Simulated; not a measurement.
**The antisite Al_H in AlH3 (Fd-3m) at charge −2**

Aim: the structure, spin and electronic states of Al_H in AlH3 (Fd-3m) with charge −2. The model is a cell of 64 host atoms with 1 H taken out and 1 Al put in.

Method: plane-wave PAW DFT, PBEsol and r2SCAN; relaxation and single points of a defect supercell at fixed charge in a uniform background.

Report form: the programs' logs are mostly left out.

### Step 1. Set-up

The cell holds 64 atoms: 17 Al and 47 H. Cell: a = 9.021 Å, b = 9.021 Å, c = 9.021 Å, α = 90.0°, β = 90.0°, γ = 90.0°. It derives from AlH3 (space group Fd-3m). Nearest the centre at fractional (0.500, 0.697, 0.500): Al32 at 0.00 Å, Al16 at 1.72 Å, Al6 at 1.72 Å, H58 at 2.36 Å, H48 at 2.36 Å, H42 at 2.36 Å, H64 at 2.36 Å, H20 at 2.51 Å. The cell carries charge −2.

Screening for the image-charge correction: ε∞ = 3.61, ε0 = 7.73, from a response run on this crystal (DFPT, PBEsol) at that run's own cell.

The cell's shortest repeat is 9.0 Å.

The total moment is held at 2 μB.

### Step 2. Geometry, PBEsol

Random displacements of about 0.05 Å break the site symmetry at the start, so that the relaxation can reach a distorted minimum if there is one. Forces are taken at one point at (¼, ¼, ¼). The cell holds 2 electrons more than the neutral one, with a uniform background that keeps it neutral on the whole. The moment is locked at 2 μB to get this spin state; other moments, where tried, are runs of their own.

File qm2_M2.relax/input.yaml:

```yaml
crystal:
  lattice:
    - [9.02102757, 0.0, 0.0]
    - [0.0, 9.02102757, 0.0]
    - [0.0, 0.0, 9.02102757]
  atoms:
    - { symbol: Al, position: [0.125, 0.375, 0.875] }
    - { symbol: Al, position: [0.125, 0.875, 0.375] }
    - { symbol: Al, position: [0.625, 0.375, 0.375] }
    - { symbol: Al, position: [0.625, 0.875, 0.875] }
    - { symbol: Al, position: [0.375, 0.125, 0.875] }
    - { symbol: Al, position: [0.375, 0.625, 0.375] }
    - { symbol: Al, position: [0.875, 0.125, 0.375] }
    - { symbol: Al, position: [0.875, 0.625, 0.875] }
[... 52 atom lines left out ...]
    - { symbol: H, position: [0.05329928, 0.25, 0.75] }
    - { symbol: H, position: [0.05329928, 0.75, 0.25] }
    - { symbol: H, position: [0.55329928, 0.25, 0.25] }
    - { symbol: H, position: [0.55329928, 0.75, 0.75] }
  supercell: [1, 1, 1]
  defects: [{ substitution: { at: 31, symbol: Al } }]
total_charge: -2
basis:
  ecutwfc: 420
  xc_grid: 2
hamiltonian:
  xc: pbesol
kpoints:
  mp_grid: { grid: [1, 1, 1], shift: [0.25, 0.25, 0.25] }
magnetization:
  spin_polarized: true
  initial_magnetization: 2
  spin_locking: { lock_magnetization: hard }
scf:
  occupations: { method: fixed }
  max_iter: 80
output:
  forces: true
  charged_corrections: { epsilon: 3.61, static_epsilon: 7.73 }
relax:
  f_tol: 0.02
  max_steps: 80
  random_displacement: { amplitude: 0.05, seed: 3765 }
checkpoint:
  write: "../qm2_M2.relax.run"
  compress: false
  write_wavefunctions: true
  write_every: 100000
```

The run is started by

```console
$ dft run input.yaml --threads 4 --pin off --max-ram 7536MiB --backend cpu --events-out ev --progress --plain --runs-dir out
```

Wall time 97 s (4 threads of Arm Neoverse V1, shared host); peak memory 1.2 GiB; 6.3 min of CPU time.

Step by step:

```
step  energy less that of the first step (eV)  largest force component (eV/Å)
   1                                   0.0000                         15.7209
   2                                  -7.0885                          7.7607
   3                                  -9.1622                          4.1656
   4                                 -10.2798                          4.0863
   5                                 -11.0892                          2.5473
   6                                 -11.6127                          1.3928
   7                                 -12.0114                          0.7618
   8                                 -12.3279                          0.5251
   9                                 -12.5723                          0.4382
  10                                 -12.7098                          0.2397
  11                                 -12.7521                          0.1187
  12                                 -12.6827                          0.3083
  13                                 -12.7636                          0.0663
  14                                 -12.7653                          0.0220
  15                                 -12.7601                          0.1429
  16                                 -12.7660                          0.0142
```

Relaxation steps 12, 15 were tried and not accepted.

The atoms that moved most (Å, from the sites as typed, ahead of the random displacement, the mean shift of all atoms taken out):

```
atom      dx      dy      dz  length
Al32   0.010   1.979   0.001   1.979
 Al6   0.173   0.154   0.172   0.288
Al16  -0.153   0.076  -0.154   0.230
 H30  -0.002  -0.191  -0.001   0.191
 H54   0.084   0.085   0.082   0.145
 H56  -0.074   0.071  -0.074   0.126
 H39  -0.014  -0.083   0.084   0.119
 H21   0.083  -0.082  -0.013   0.117
```

The largest force component ends at 0.0142 eV/Å, within the tolerance of 0.02 eV/Å. The energy fell by 12.77 eV, counted from the randomly displaced start.

Neighbours of Al32 at the end:

```
atom  distance (Å)
 H48         2.675
 H64         2.680
 H23         2.762
 H37         2.771
 H35         2.795
 H19         2.804
 H58         2.819
 Al6         2.821
 H42         2.824
```

### Step 3. Single point on the relaxed structure

The relaxed structure is kept and the sampling changed to a 2×2×2 shifted mesh. This run also reports how far each state near the gap is spread, and the spin density at the nuclei.

The sampling is now a 2×2×2 shifted mesh.

File qm2_M2.point/input.yaml:

```yaml
crystal:
  checkpoint: "../qm2_M2.relax.run"
  host: checkpoint
total_charge: -2
basis:
  ecutwfc: 420
  xc_grid: 2
hamiltonian:
  xc: pbesol
kpoints:
  mp_grid: { grid: [2, 2, 2], shift: [0.5, 0.5, 0.5] }
magnetization:
  spin_polarized: true
  initial_magnetization: 2
  spin_locking: { lock_magnetization: hard }
scf:
  occupations: { method: fermi_dirac, width: 0.01 }
  max_iter: 80
output:
  forces: true
  eigenvalues: true
  charged_corrections:
    epsilon: 3.61
    static_epsilon: 7.73
    defect_position: [0.5, 0.696701, 0.5]
  eigenstates: { localisation: true }
  populations: true
  efg: {}
  band_densities: [{ bands: [v1, v1] }, { bands: [c1, c1] }]
  write_density: true
  write_potential: true
  volumetric_format: npy
  elf: true
checkpoint:
  read: "../qm2_M2.relax.run"
  write: "../qm2_M2.point.run"
  compress: false
  write_wavefunctions: false
  write_every: 100000
```

The job ended after 61 s (4 threads; peak memory 2.1 GiB; 3.9 min of CPU time).

Under PBEsol at a 2×2×2 shifted mesh the largest force component on this structure is 0.16 eV/Å, so it isn't at rest in these settings.

States next to the filling edge at the first k-point, on the run's own zero (eigenstates.tsv). The participation number counts the atoms that a state is spread over, of 64; bands count from 0.

```
spin  band  energy (eV)  occupation  participation  largest share on  share
down    43       -0.807        1.00           37.7               H46   0.05
down    44       -0.745        1.00           36.7               H56   0.06
down    45       -0.583        1.00           37.5               H54   0.07
down    46       -0.320        1.00           38.6               H34   0.04
down    47        0.000        1.00           14.0              Al32   0.23
down    48        1.333        1.00           10.3              Al32   0.23
down    49        3.269        0.00           35.4              Al32   0.12
down    50        3.366        0.00           44.0              Al32   0.07
down    51        3.493        0.00           46.6              Al32   0.06
down    52        3.705        0.00           41.7              Al32   0.06
down    53        3.712        0.00           35.7               Al6   0.08
  up    45       -0.661        1.00           37.5               H54   0.07
  up    46       -0.352        1.00           38.6               H34   0.04
  up    47       -0.183        1.00           20.6              Al32   0.16
  up    48        1.146        1.00           11.5              Al32   0.20
  up    49        2.970        1.00           18.2              Al32   0.20
  up    50        3.041        1.00           16.0              Al32   0.22
  up    51        3.389        0.00           40.2              Al32   0.07
  up    52        3.542        0.00           48.1              Al32   0.04
  up    53        3.586        0.00           38.5               Al6   0.08
  up    54        3.786        0.00           38.5               Al5   0.05
  up    55        3.839        0.00           54.1              Al32   0.03
```

Under PBEsol at the first k-point of a 2×2×2 shifted mesh, the highest filled state is spin up, spread over 16 of 64 atoms, and the lowest empty one, 0.23 eV above it, is spin down, spread over 35 of 64 atoms.

Valence electrons by atom (Löwdin), nearest atoms first, with the excess over far atoms of the same element, which can also hold differences between inequivalent host sites (the log counts sites from 0):

```
atom  distance from the centre (Å)  electrons  excess
 Al6                          1.44      2.622   0.228
Al16                          1.49      2.604   0.209
Al32                          1.98      3.177   0.782
 H48                          2.33      1.184  -0.024
 H64                          2.33      1.184  -0.024
 H58                          2.43      1.190  -0.019
 H42                          2.43      1.190  -0.018
 H20                          2.50      1.198  -0.011
```

The largest moments in the atoms' spheres: Al32 0.23, Al12 0.01, Al4 0.01, Al10 0.01, Al2 0.01, Al8 0.01 μB.

Isotropic hyperfine couplings from the contact spin densities (Fermi contact term with core polarisation, no dipolar part), the largest:

```
atom  isotope  distance from the centre (Å)  contact spin density (e/Å³)  A (MHz)
Al12     27Al                          3.91                         2.00    173.0
 Al4     27Al                          3.91                         2.00    172.8
Al10     27Al                          3.93                         1.82    157.4
 Al2     27Al                          3.94                         1.82    157.3
 Al8     27Al                          4.78                         1.04     90.1
Al15     27Al                          5.17                        0.971     83.9
Al13     27Al                          5.18                        0.968     83.6
 Al7     27Al                          5.19                        0.949     81.9
 Al5     27Al                          5.20                        0.946     81.7
Al14     27Al                          4.78                        0.828     71.5
```

Spin density in the bc plane at fractional x = 0.500, through the centre, with atoms of H and Al within 0.45 Å of it.

Ten even steps from '0' (-0.55 × 1e-2 e/Å³) to '9' (4.97 × 1e-2 e/Å³), each cell a mean:
```
1111111111111111111111111
1111111111111111111112111
1111111111111111111122111
1111111111111111111121111
0111111111111111111111100
1111110011100011100001111
2211111111100011100012233
3211111111100011111234554
4321111111111111122356887
4211111111111111123457997
2111111001111100012244433
0000000000111100001121111
0000000000111100001233211
3111111111111100012467765
4211111111111111123468997
3211111111110111122346765
3211111111100011111123343
2111110111100011100011122
1111110111110011111111111
0111111111111111111111100
1111111111111111111121111
1111111111111111111122111
1111111111111111111111111
1111111111111111111111111
```
Columns run along b (9.0 Å), rows up along c (9.0 Å). Atoms in or near the plane, at fractional coordinates: H at (0.00, 0.80), H at (0.50, 0.30), H at (0.00, 0.20), H at (0.50, 0.70), H at (0.30, 0.50), H at (0.80, 0.00), H at (0.19, 0.00), Al at (0.92, 0.50).

ELF in the bc plane at fractional x = 0.500, through the centre, with atoms of H and Al within 0.45 Å of it. It is the smooth field of the valence electrons, not physical close to the nuclei.

Ten even steps from '0' (0.01 × 1e-1) to '9' (9.99 × 1e-1), each cell a mean:
```
0159999830000000169999720
3236887300000000025898522
8743432100000000001344247
9972234420024300024432379
9973489851268830269863389
9952699952599972289983269
6521599953799983279973125
2100367533799984246642222
5310012222589974344334576
8730014664345545665446688
9851049998411247987664236
8851169999510258998763474
8851069999510258998773244
8740026886323346787666568
7410012332478864455445788
2100144322799985334322444
4311599843799994257741123
9832699962599982279972158
9962599961379841389972389
9972357630036410267742489
9852222100001000012222369
5435764100000000002565335
1148999620000000037999621
0169999940000000169999820
```
Columns run along b (9.0 Å), rows up along c (9.0 Å). Atoms in or near the plane, at fractional coordinates: H at (0.00, 0.80), H at (0.50, 0.30), H at (0.00, 0.20), H at (0.50, 0.70), H at (0.30, 0.50), H at (0.80, 0.00), H at (0.19, 0.00), Al at (0.92, 0.50).

Valence density in the bc plane at fractional x = 0.500, through the centre, with atoms of H and Al within 0.45 Å of it. It is the smooth field of the valence electrons, not physical close to the nuclei.

Ten steps, logarithmic in the rise over the least value, from '0' (0.0 e/Å³) to '9' (1.5 e/Å³), each cell a mean:
```
3457886420000000135898644
4556665310000000124676554
6655554311000000123455556
8765544321112111234554568
9865556533334432345655568
8754567644467654456765457
5543466654679865456654445
4332345555689875555554444
4322234455567765555544454
5432234565555555555555555
5432246876544456665555445
5432247997544456666555444
5432246887544456666555445
5432235666555555665555555
4322234555566665555555555
4322344545678865555544444
4433456555689975556544444
7644567654568754456654456
9754566643345443356654568
9765555432222222245554568
7655544321111111124445567
5555654310000000123555555
4456876320000000124777544
3457997420000000135898643
```
Columns run along b (9.0 Å), rows up along c (9.0 Å). Atoms in or near the plane, at fractional coordinates: H at (0.00, 0.80), H at (0.50, 0.30), H at (0.00, 0.20), H at (0.50, 0.70), H at (0.30, 0.50), H at (0.80, 0.00), H at (0.19, 0.00), Al at (0.92, 0.50).

### Step 4. Single point on the relaxed structure, r2SCAN

r2SCAN on the same structure is run to see how far the result rests on the functional, though not on the errors that semilocal functionals share; the sampling changes too, to one point at (¼, ¼, ¼), so differences hold both changes.

The sampling is now one point at (¼, ¼, ¼).

File qm2_M2.r2scan/input.yaml:

```yaml
crystal:
  checkpoint: "../qm2_M2.relax.run"
  host: checkpoint
total_charge: -2
basis:
  ecutwfc: 500
  xc_grid: 2
hamiltonian:
  xc: r2scan
kpoints:
  mp_grid: { grid: [1, 1, 1], shift: [0.25, 0.25, 0.25] }
magnetization:
  spin_polarized: true
  initial_magnetization: 2
  spin_locking: { lock_magnetization: hard }
scf:
  occupations: { method: fermi_dirac, width: 0.01 }
  max_iter: 80
output:
  forces: true
  eigenvalues: true
  charged_corrections:
    epsilon: 3.61
    static_epsilon: 7.73
    defect_position: [0.5, 0.696701, 0.5]
checkpoint:
  write: "../qm2_M2.r2scan.run"
  compress: false
  write_wavefunctions: false
  write_every: 100000
```

Elapsed: 37 s, on 4 threads; peak memory 1.8 GiB; 2.4 min of CPU time.

Under r2SCAN at one point at (¼, ¼, ¼) the largest force component on this structure is 0.24 eV/Å, so it isn't at rest in these settings. Filled and empty levels lie 0.48 eV apart, against 0.25 eV under PBEsol at the same k-points.

The largest moments in the atoms' spheres: Al32 0.26, Al12 0.01, Al4 0.01, Al10 0.01, Al2 0.01, H58 0.01 μB.

### Step 5. Outcome

| Item | Value |
| --- | --- |
| charge | −2 |
| total moment | 2.00 μB, locked in the input |
| energy over the lowest state of this charge, uncorrected | 0.07 eV |
| energy gained in the first finished relaxation of this state as set up | 12.77 eV, from the randomly displaced start |
| largest displacement from the ideal sites (PBEsol) | 1.98 Å |
| neighbours of Al32 (PBEsol) | H 2.68, H 2.68, H 2.76, H 2.77, H 2.80, H 2.80, H 2.82, Al 2.82, H 2.82 Å |
| move of Al32 off its site | 1.98 Å |
| highest filled state at the first k-point | spin up, spread over 16 of 64 atoms |
| lowest empty state at the first k-point | 0.23 eV above it, spin down, spread over 35 of 64 atoms |

At charge −2 the cell relaxes by 12.77 eV from its start (a figure that depends in part on that start) in its first finished relaxation; after the last one (PBEsol) atoms stand up to 1.98 Å from the ideal sites; at the first k-point the highest filled state is spread over 16 of 64 atoms and the lowest empty one lies 0.23 eV above it. Another run of this charge, with another spin or start, lies 0.07 eV lower under PBEsol at a 2×2×2 shifted mesh, a margin that sampling or further relaxation can turn. The energy fell by 12.766 eV from the randomly displaced start; against the sites as typed, Al32 ends farthest off, by 1.98 Å, once the mean shift is taken out. Al32 ends 1.98 Å from where it was put, so the defect's name tells the start alone. Under PBEsol at a 2×2×2 shifted mesh the largest force component on this structure is 0.16 eV/Å, so it isn't at rest in these settings. Under PBEsol the spin or a carrier reads as spread out; as far as it is, those hyperfine couplings shrink as the cell grows and aren't those of a centre alone. Limits: PBEsol makes the gap too small and tends to spread out bound carriers; force components of up to 0.16 eV/Å remain in a run at the final settings.

[Logs are printed without paths, hosts, clocks, repeated set-up lines and the standing remarks that a program may print on its own settings, such as how far it seeks lower states.]

[Hosts, paths, dates, database ids (printed as entryN), source tags and the programs' standing remarks are cut or masked in the printed files.]

[A defect's name tells the site on which it was built; relaxed atoms can leave that site.]

[For some hosts the program warned that the k-mesh of the response run may be too coarse for force constants and the static dielectric constant; such warnings are not shown here.]
